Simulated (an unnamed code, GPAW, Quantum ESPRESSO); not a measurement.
# Angle-resolved view of monolayer T-CdI2, part 3 of 3

How far below the vacuum do the levels of monolayer T-CdI2 lie, and where along the normal do they sit?

unnamed code, Quantum ESPRESSO 7.5 and GPAW 26.7.0; DFT, PBEsol, plane-wave PAW, default files, scalar-relativistic (the session's first sound run).

So far, ionisation potential, upper face (eV): step 3 (relaxing the atoms, PBEsol) 6.41; step 4 (layer-resolved bands, DOS and potential, PBEsol) 6.41; step 5 (with spin–orbit coupling, PBEsol spin-orbit) 6.07.

### 6. Quantum ESPRESSO: self-consistent run

This step: DFT, PBEsol, plane waves, ultrasoft GBRV pseudopotentials, scalar-relativistic (Quantum ESPRESSO 7.5).

The main run's cell is run in Quantum ESPRESSO, with other potentials, to see which digits hang on the program.

Contents of scf.in:

```
&control
  calculation = 'scf'
  prefix = 'pes'
  outdir = './tmp'
  pseudo_dir = './pp'
  tprnfor = .true.
/
&system
  ibrav = 0
  nat = 3
  ntyp = 2
  ecutwfc = 40.0
  ecutrho = 200.0
  occupations = 'smearing'
  nbnd = 21
  smearing = 'fd'
  degauss = 0.00147
/
&electrons
  conv_thr = 1.8e-08
  mixing_beta = 0.3
  electron_maxstep = 120
  mixing_mode = 'local-TF'
/
ATOMIC_SPECIES
I 126.9045 i_pbesol_v1.uspp.F.UPF
Cd 112.4140 cd_pbesol_v1.uspp.F.UPF
CELL_PARAMETERS angstrom
 4.286228007 0.000000000 0.000000000
 -2.143114004 3.711982341 0.000000000
 0.000000000 0.000000000 18.443445786
ATOMIC_POSITIONS crystal
I -0.000000000 -0.000000000 0.590397942
Cd 0.333333333 0.666666667 0.500018841
I 0.666666667 0.333333333 0.409639282
K_POINTS automatic
6 6 1 0 0 0
```

Launch:

```sh
> OMP_NUM_THREADS=1 mpirun -n 4 pw.x -nk 4 -in scf.in > scf.out
```

Numbers from this step:

```
free energy       : -3331.5092 eV
Fermi energy      : -1.772 eV
gap on the k-mesh : 2.524 eV
```

### 7. Quantum ESPRESSO: planar potential

pp.x writes the bare plus Hartree potential and average.x takes its planar mean, whose flat part in the vacuum is the vacuum level.

Contents of pp.in:

```
&inputpp
  prefix = 'pes'
  outdir = './tmp'
  filplot = 'v.dat'
  plot_num = 11
/
```

Contents of average.in:

```
1
v.dat
1.0
400
3
3.779
```

Launch:

```sh
> OMP_NUM_THREADS=1 pp.x -in pp.in > pp.out
> OMP_NUM_THREADS=1 average.x < average.in > average.out
```

Numbers from this step:

* ionisation potential, upper face: 6.410 eV
* upper vacuum level less the lowest empty level (Kohn–Sham affinity): 3.886 eV
* ionisation potential, lower face: 6.410 eV

From the valence-band maximum. Table of planar mean, electrostatic potential by z:

```tsv
z (Å)	planar mean, electrostatic potential (eV)
0.0	6.41
0.5	6.41
1.0	6.41
1.5	6.41
2.0	6.41
2.5	6.41
3.0	6.41
3.5	6.41
4.0	6.41
4.5	6.40
5.0	6.38
5.5	6.30
6.0	5.90
6.5	4.19
7.0	-2.96
7.5	-9.61
8.0	-6.16
8.5	-1.50
9.0	-3.30
9.5	-3.09
10.0	-1.57
10.5	-6.92
11.0	-9.32
11.5	-1.91
12.0	4.53
12.5	5.98
13.0	6.31
13.5	6.39
14.0	6.40
14.5	6.41
15.0	6.41
15.5	6.41
16.0	6.41
16.5	6.41
17.0	6.41
17.5	6.41
18.0	6.41
```

### 8. Projected DOS and spectra

projwfc.x splits the states by atom and shell, which the spectra need, since each shell has its own cross section.

Contents of projwfc.in:

```
&projwfc
  prefix = 'pes'
  outdir = './tmp'
  filpdos = 'pes'
  ngauss = 0
  degauss = 0.00882
  DeltaE = 0.05
  Emin = -31.77
  Emax = 10.23
/
```

Launch:

```sh
> OMP_NUM_THREADS=1 mpirun -n 4 projwfc.x -in projwfc.in > projwfc.out
```

This step gave:

- gap from the DOS mesh: 2.524 eV
- share of occupied states in no projected shell: 0.0025 of the occupied states in the window

The DOS has structure finer than the step of the table below, so its rows give means over 1 eV, whole bins alone (the curve runs from -12.3 to 7.31 eV). Peaks (eV: height): total -11.4: 11.6, -7.2: 29.6, -0.6: 8.29, 6.3: 8.44; I 5p -2.6: 2.29, -1.9: 3.79, -1.4: 5.38, -0.6: 7.82; Cd 4d -7.2: 28.9; I 5s -11.4: 9.95; Cd 5p 5.1: 1.79, 5.8: 3.19, 6.3: 2.75, 7.0: 2.56.

The DOS by E, zero at the valence-band maximum; means over each step; values in states/eV/cell:

```tsv
E (eV)	total	I 5p	Cd 4d	I 5s	Cd 5p	Cd 5s
-11	2.87	0.00352	0.0849	2.47	0.283	0.0188
-10	0	0	0	0	0	0
-9	0	0	0	0	0	0
-8	0.306	0.00915	0.295	6.8e-4	4.0e-4	5.9e-5
-7	9.70	0.158	9.41	0.0821	0.0164	0.00423
-6	0	0	0	0	0	0
-5	0	0	0	0	0	0
-4	1.17	0.702	0.0152	0.0296	0.00461	0.414
-3	1.61	1.07	0.0142	0.0738	0.207	0.242
-2	2.33	1.83	0.0238	0.0281	0.422	0.0182
-1	3.87	3.46	0.0478	0.0237	0.304	0.0146
0	3.02	2.92	0.0755	0.00166	0.0188	0.00220
1	0	0	0	0	0	0
2	0.0692	0.0234	1.7e-4	5.7e-4	0	0.0394
3	1.84	0.659	0.00217	0.0254	0.0251	1.03
4	0.144	0.0340	8.4e-5	0.0101	0.0387	0.0531
5	0.842	0.0710	1.3e-4	0.0872	0.542	0.00298
6	4.27	0.422	0.00154	0.138	1.63	0.00706
```

### 9. Quantum ESPRESSO: bands

The bands are solved at chosen points on the fixed potential, and their plane-wave coefficients give each state's share by layer.

Contents of bands.in:

```
&control
  calculation = 'bands'
  prefix = 'pes'
  outdir = './tmp'
  pseudo_dir = './pp'
  verbosity = 'high'
/
&system
  ibrav = 0
  nat = 3
  ntyp = 2
  ecutwfc = 40.0
  ecutrho = 200.0
  occupations = 'smearing'
  nbnd = 21
  smearing = 'fd'
  degauss = 0.00147
/
&electrons
  conv_thr = 1.8e-08
  mixing_beta = 0.3
  electron_maxstep = 120
  mixing_mode = 'local-TF'
  diago_full_acc = .true.
/
ATOMIC_SPECIES
I 126.9045 i_pbesol_v1.uspp.F.UPF
Cd 112.4140 cd_pbesol_v1.uspp.F.UPF
CELL_PARAMETERS angstrom
 4.286228007 0.000000000 0.000000000
 -2.143114004 3.711982341 0.000000000
 0.000000000 0.000000000 18.443445786
ATOMIC_POSITIONS crystal
I -0.000000000 -0.000000000 0.590397942
Cd 0.333333333 0.666666667 0.500018841
I 0.666666667 0.333333333 0.409639282
K_POINTS crystal
48
 0.33333333 0.33333333 0.00000000 1
 0.31666667 0.31666667 0.00000000 1
 0.30000000 0.30000000 0.00000000 1
 0.28333333 0.28333333 0.00000000 1
 0.26666667 0.26666667 0.00000000 1
 0.25000000 0.25000000 0.00000000 1
 ! [... 40 more points ...]
 0.36666667 0.26666667 0.00000000 1
 0.35000000 0.30000000 0.00000000 1
```

Launch:

```sh
> OMP_NUM_THREADS=1 mpirun -n 4 pw.x -nk 4 -in bands.in > bands.out
```

A(k,E), total over k along the path and E. Zero: valence-band maximum.

Ten even steps from '_' (0.01 eV⁻¹) to '@' (4.64 eV⁻¹), each cell a mean:
```
++==----==++++==++**%%@@@@@@%%##****==::::::::::....--++++++
__________..::++**==------------::..........____..::..______
__________________::::______::--::::::....::::::..__________
______________________::--::..______________________________
__________....::::..____________....________________________
::::::::::........::::::::::::::..::--::..________..::::::::
________________________________________..::::--::..________
____________________________________________________________
____________________________________________________________
____________________________________________________________
______..........::==++**##**++------------------::..________
++++++====++##%%####@@@@%%%%@@@@%%++------------==++++++**++
______::----::::++++..______..----++**++++======--::..______
::----::----++==________________..--::....::::::--==++==--::
****++==--::________________________..--::..________..==****
______________....::::::::::::::....______::::----::::..____
::::::::--::::::....................::::--::::..::::::::::::
____________________________________________..........______
____________________________________________________________
____________________________________________________________
____________________________________________________________
____________________________________________________________
```
Columns: k along the path (Å⁻¹) from 0 to 2.31; rows upwards: E (eV) from -6.81 to 6.35.

Peaks of A(k,E) at the labelled points: for each region the eleven nearest the zero at most, each over 6 % of that point's highest, and the highest may be left out; weight and spread sum the levels within three half widths or 0.3 eV, so near peaks share levels. Peaks of the spectral function, the first 40 of 62 rows:

```tsv
point	weight on	E (eV)	A (1/eV)	weight near the peak	rms spread of levels (eV)
K	total	-3.73	3.983	1	0
K	total	-2.33	8.168	2	0
K	total	-1.97	4.383	1	0
K	total	-0.49	7.974	2	0
K	total	3.25	3.991	1	0
K	total	6.31	7.943	2	0
K	top	-3.73	0.893	0.223	0
K	top	-2.33	2.394	0.583	0
K	top	-1.97	1.595	0.371	0
K	top	-0.49	2.637	0.662	0
K	top	3.25	1.074	0.269	0
K	top	6.31	1.999	0.503	0
K	middle	-3.73	0.879	0.222	0
K	middle	-2.33	1.268	0.317	0
K	middle	-0.49	0.719	0.18	0
K	middle	3.25	0.979	0.246	0
K	middle	6.31	2.268	0.571	0
Γ	total	-3.19	3.944	1	0
Γ	total	-0.71	4.376	1	0
Γ	total	-0.33	8.551	2	0
Γ	total	-0.01	8.503	2	0
Γ	total	2.85	3.966	1	0
Γ	total	4.37	4.017	1	0
Γ	total	5.75	4.684	2	0.12
Γ	total	5.99	5.757	4	0.173
Γ	total	6.17	8.722	3	0.086
Γ	top	-3.19	0.961	0.243	0
Γ	top	-0.69	1.3	0.291	0
Γ	top	-0.33	2.971	0.696	0
Γ	top	-0.01	3.047	0.719	0
Γ	top	2.85	0.853	0.214	0
Γ	top	4.37	1.08	0.27	0
Γ	top	5.75	0.81	0.479	0.113
Γ	top	5.99	1.57	0.807	0.155
Γ	top	6.15	1.545	0.651	0.091
Γ	middle	-3.19	1.082	0.275	0
Γ	middle	-0.71	0.48	0.115	0
Γ	middle	-0.33	0.482	0.109	0
Γ	middle	-0.01	0.499	0.117	0
Γ	middle	2.85	0.876	0.222	0
```

Levels are drawn here with a half width of 0.08 eV, so heights of A(k,E) don't compare between steps with other widths.

### 10. The same cell in GPAW

This step: DFT, PBEsol, PAW datasets of GPAW, plane waves, scalar-relativistic (GPAW 26.7.0).

GPAW, with its own PAW datasets and plane waves, is a further check on the main run's cell.

Contents of run.py:

```python
import json
import numpy as np
from ase import Atoms
from ase.parallel import paropen
from gpaw import GPAW, PW, FermiDirac, Mixer, MixerDif, setup_paths

setup_paths.insert(0, '.')
atoms = Atoms(['I', 'Cd', 'I'],
              cell=[[4.286228, 0.0, 0.0], [-2.143114, 3.711982, 0.0], [0.0, 0.0, 18.443446]],
              scaled_positions=[[-0.0, -0.0, 0.590398], [0.333333, 0.666667, 0.500019], [0.666667, 0.333333, 0.409639]],
              pbc=(True, True, True))
params = dict(mode=PW(420),
              xc='PBEsol',
              kpts={'size': (6, 6, 1), 'gamma': True},
              occupations=FermiDirac(0.02),
              nbands=-8,
              maxiter=200,
              txt='gs.txt',
              mixer=Mixer(0.05, 8, 80))
atoms.calc = calc = GPAW(**params)
atoms.get_potential_energy()
ef = calc.get_fermi_level()
nk, ns = len(calc.get_ibz_k_points()), calc.get_number_of_spins()
out = dict(free=atoms.get_potential_energy(force_consistent=True), ef=ef, nel=calc.get_number_of_electrons(), cell=atoms.cell[:], frac=atoms.get_scaled_positions(wrap=False),
           eig=[[calc.get_eigenvalues(k, s) for k in range(nk)] for s in range(ns)], forces=atoms.get_forces(apply_constraint=False))
out['v'] = calc.get_electrostatic_potential().mean(axis=(0, 1))
out['site_potential'] = calc.get_atomic_electrostatic_potentials()
dos = calc.dos(shift_fermi_level=False)
e = ef + np.arange(-30, 12, 0.05)
out['e'], out['dos'] = e - ef, dos.raw_dos(e, width=0.12)
kpts = [[0.333333, 0.333333, 0.0], [0.316667, 0.316667, 0.0], [0.3, 0.3, 0.0], [0.283333, 0.283333, 0.0], ..., [0.35, 0.3, 0.0]]  # list cut here
bands = calc.fixed_density(kpts=kpts, symmetry='off', txt='bands.txt', convergence={'bands': -2})
out['band_e'] = [[bands.get_eigenvalues(k, s) for k in range(len(kpts))] for s in range(ns)]
bands.write('bands.gpw', mode='all')
with paropen('out.json', 'w') as f:
    json.dump(out, f, default=lambda a: a.tolist())
```

Launch:

```sh
> gpaw-setup -f PBEsol I > setup.log
> gpaw-setup -f PBEsol Cd > setup.log
> OMP_NUM_THREADS=1 mpirun -n 4 gpaw python run.py > run.log
```

Numbers from this step:

```
free energy                                                         : -6.423 eV
Fermi energy                                                        : -1.255 eV
gap on the k-mesh                                                   : 2.543 eV
ionisation potential, upper face                                    : 6.415 eV
upper vacuum level less the lowest empty level (Kohn–Sham affinity) : 3.872 eV
ionisation potential, lower face                                    : 6.415 eV
```

A(k,E), total over k along the path and E. Zero: valence-band maximum.

Values in eV⁻¹, 12 rows by 16 columns, each cell a mean:
```
1.4 1.0 1.5 2.1 2.4 2.8 3.5 3.3 2.0 1.1 1.0 1.0 0.6 0.9 1.4 1.7
0.0 0.0 0.0 0.1 0.4 0.9 0.7 0.9 1.0 0.9 1.0 0.8 0.9 0.3 0.0 0.0
0.2 0.2 0.6 0.8 0.9 0.3 0.2 0.1 0.6 0.5 0.1 0.0 0.0 0.0 0.1 0.2
0.8 0.8 0.3 0.1 0.1 0.8 1.0 1.0 0.3 0.4 0.8 0.9 0.8 1.0 0.9 0.8
0.0 0.0 0.0 0.0 0.0 0.0 0.0 0.0 0.0 0.0 0.0 0.0 0.1 0.0 0.0 0.0
0.0 0.0 0.0 0.1 0.1 0.1 0.1 0.1 0.1 0.1 0.1 0.1 0.1 0.1 0.0 0.0
1.8 1.8 1.8 2.2 2.8 3.9 4.5 4.4 3.4 2.0 1.9 1.7 1.8 2.0 1.9 1.8
0.4 1.1 1.4 1.8 2.0 0.8 0.2 0.3 1.3 2.0 1.9 2.0 2.1 1.8 1.0 0.4
2.6 1.9 1.6 0.8 0.1 0.1 0.1 0.1 0.1 0.5 1.0 0.9 0.5 0.9 2.0 2.5
0.8 0.9 0.9 0.9 0.9 0.9 0.9 0.9 0.8 0.9 0.9 1.0 1.0 0.9 1.0 0.9
0.1 0.1 0.0 0.0 0.0 0.0 0.0 0.0 0.0 0.0 0.0 0.1 0.3 0.2 0.1 0.1
0.0 0.0 0.0 0.0 0.0 0.0 0.0 0.0 0.0 0.0 0.0 0.0 0.0 0.0 0.0 0.0
```
Columns: k along the path (Å⁻¹) from 0 to 2.31; rows upwards: E (eV) from -5.85 to 6.32.

Peaks of A(k,E) at the labelled points: for each region the eleven nearest the zero at most, each over 6 % of that point's highest, and the highest may be left out; weight and spread sum the levels within three half widths or 0.3 eV, so near peaks share levels. Peaks of the spectral function, the first 40 of 60 rows:

```tsv
point	weight on	E (eV)	A (1/eV)	weight near the peak	rms spread of levels (eV)
K	total	-3.73	6.259	1	0
K	total	-2.31	12.59	2	0
K	total	-1.95	6.455	1	0
K	total	-0.47	12.4	2	0
K	total	3.27	6.314	1	0
K	total	6.33	12.72	2	0
K	top	-3.73	1.47	0.235	0
K	top	-2.31	3.84	0.609	0
K	top	-1.95	2.457	0.384	0
K	top	-0.47	4.247	0.685	0
K	top	3.27	1.7	0.269	0
K	top	6.33	3.291	0.517	0
K	middle	-3.73	1.573	0.252	0
K	middle	-2.31	2.174	0.348	0
K	middle	-0.47	1.227	0.198	0
K	middle	3.27	1.825	0.289	0
K	middle	6.33	3.951	0.622	0
Γ	total	-3.17	6.149	1	0
Γ	total	-0.69	6.648	1	0
Γ	total	-0.31	12.97	2	0
Γ	total	-0.01	13.06	2	0
Γ	total	2.89	6.367	1	0
Γ	total	4.39	6.382	1	0
Γ	total	6.05	9.09	4	0.06
Γ	total	6.19	16.91	4	0.06
Γ	top	-3.17	1.59	0.258	0
Γ	top	-0.69	2.059	0.307	0
Γ	top	-0.31	4.877	0.752	0
Γ	top	-0.01	5.096	0.782	0
Γ	top	2.89	1.564	0.245	0
Γ	top	4.39	1.934	0.303	0
Γ	top	6.17	3.926	0.951	0.057
Γ	middle	-3.17	1.64	0.267	0
Γ	middle	-0.69	0.726	0.112	0
Γ	middle	-0.31	0.695	0.106	0
Γ	middle	-0.01	0.605	0.092	0
Γ	middle	2.89	1.374	0.216	0
Γ	middle	4.39	0.712	0.111	0
Γ	middle	6.19	4.541	0.757	0.029
M	total	-3.81	6.341	1	0
```

From the valence-band maximum. Planar mean, electrostatic potential against z:

```tsv
z (Å)	planar mean, electrostatic potential (eV)
0.0	6.42
0.5	6.42
1.0	6.42
1.5	6.42
2.0	6.42
2.5	6.42
3.0	6.42
3.5	6.41
4.0	6.41
4.5	6.41
5.0	6.39
5.5	6.30
6.0	5.91
6.5	4.19
7.0	-2.16
7.5	-11.8
8.0	-5.74
8.5	-1.06
9.0	-6.22
9.5	-5.51
10.0	-1.05
10.5	-6.85
11.0	-11.3
11.5	-1.07
12.0	4.53
12.5	5.99
13.0	6.32
13.5	6.39
14.0	6.41
14.5	6.41
15.0	6.41
15.5	6.41
16.0	6.42
16.5	6.42
17.0	6.42
17.5	6.42
18.0	6.42
```

The DOS has structure finer than the step of the table below, so its rows give means over 1 eV, whole bins alone (the curve runs from -13.2 to 6.8 eV). Peaks (eV: height): -11.3: 12.8, -7.2: 31.3, -3.7: 4.08, -1.4: 6.49, -0.6: 8.20, 5.9: 6.85, 6.3: 7.61.

The DOS by E, zero at the valence-band maximum; means over each step:

```tsv
E (eV)	DOS (states/eV/cell)
-12	0.945
-11	3.05
-10	0
-9	0
-8	0.107
-7	9.89
-6	0
-5	0
-4	1.14
-3	1.62
-2	2.30
-1	3.88
0	3.06
1	0
2	0.0528
3	1.82
4	0.171
5	0.840
6	3.90
```

Levels are drawn here with a half width of 0.05 eV, so heights of A(k,E) don't compare between steps with other widths.

### 11. The programs side by side

Each program ran the same cell and functional with its own potentials and basis. Levels are from each run's zero of energy.

```tsv
quantity	unnamed code	QE	GPAW
ionisation potential, upper face (eV)	6.41	6.41	6.42
level at K (eV)	-2.32	-2.33	-2.32
level at K (eV)	-1.95	-1.97	-1.96
level at K (eV)	-0.48	-0.48	-0.48
level at K (eV)	3.27	3.25	3.27
level at Γ (eV)	-0.69	-0.70	-0.70
level at Γ (eV)	-0.31	-0.32	-0.32
level at Γ (eV)	-0.01	-0.01	-0.01
level at Γ (eV)	2.88	2.86	2.88
level at M (eV)	-1.42	-1.41	-1.42
level at M (eV)	-1.39	-1.41	-1.40
level at M (eV)	-0.35	-0.35	-0.35
level at M (eV)	-0.15	-0.15	-0.15
```

### 12. Outcome

```yaml
ionisation_potential: 6.41 eV
electron_affinity_kohn_sham: 3.87 eV
```

What this shows: The valence top of monolayer T-CdI2 lies 6.41 eV below the vacuum and the lowest empty level 3.87 eV without spin–orbit coupling (6.07 and 3.84 eV with it). The gap on the path is indirect, from a point between Γ and M to M; with spin–orbit coupling it is indirect, from Γ to M, 2.23 eV. The scalar-relativistic gap is 0.27 eV wider than in the crystal as given, the usual direction, since the bands that disperse along the stacking narrow in few sheets; relaxation of the sheet may add to it. At 21.2 eV the valence spectrum has its highest listed peaks within 9.85 eV at 0.5 eV (I 5p), 1.4 eV (I 5p), 2.4 eV (I 5p) and 7.3 eV (Cd 4d). At 1486.7 eV the valence spectrum has its highest listed peak within 13 eV at 7.3 eV (Cd 4d). The shell named is the one with most of the intensity, cross sections included, not always the one with most states there. In the main run, from 1486.7 eV towards hard X-rays the I 5s share grows by 18 points, as its cross section falls more slowly with photon energy than those of the shells it gains on. With spin-orbit coupling on, the ionisation potential moves from 6.41 to 6.07 eV. The plane-wave programs agree on the ionisation potential, upper face to 0.01 eV. Over the 12 levels in this table, those of QE differ from the unnamed code's by 0.009 eV on average and 0.021 eV at most, matching each to the nearest level within 0.3 eV. Over the 12 levels in this table, those of GPAW differ from the unnamed code's by 0.005 eV on average and 0.011 eV at most, matching each to the nearest level within 0.3 eV. The structure comes from a computed Materials Project entry, not from a measurement. The in-plane lattice is the parent's, not this functional's own, and band edges are sensitive to such strain. Semilocal functionals put filled localised shells such as Cd 4d too near the top of the filled states. The affinity uses the Kohn–Sham gap, which is too small, so the true affinity is lower and the true ionisation potential usually higher.

[Logs are printed without paths, hosts, clocks, repeated set-up lines and the standing remarks that a program may print on its own settings, such as how far it seeks lower states.]

[Hosts, paths, dates, database ids (printed as entryN), source tags and the programs' standing remarks are cut or masked in the printed files.]

[Maps of the electrostatic potential energy from the unnamed code leave out the sawtooth potential of an applied field or a dipole correction, so their vacuum need not be flat; work functions include it.]
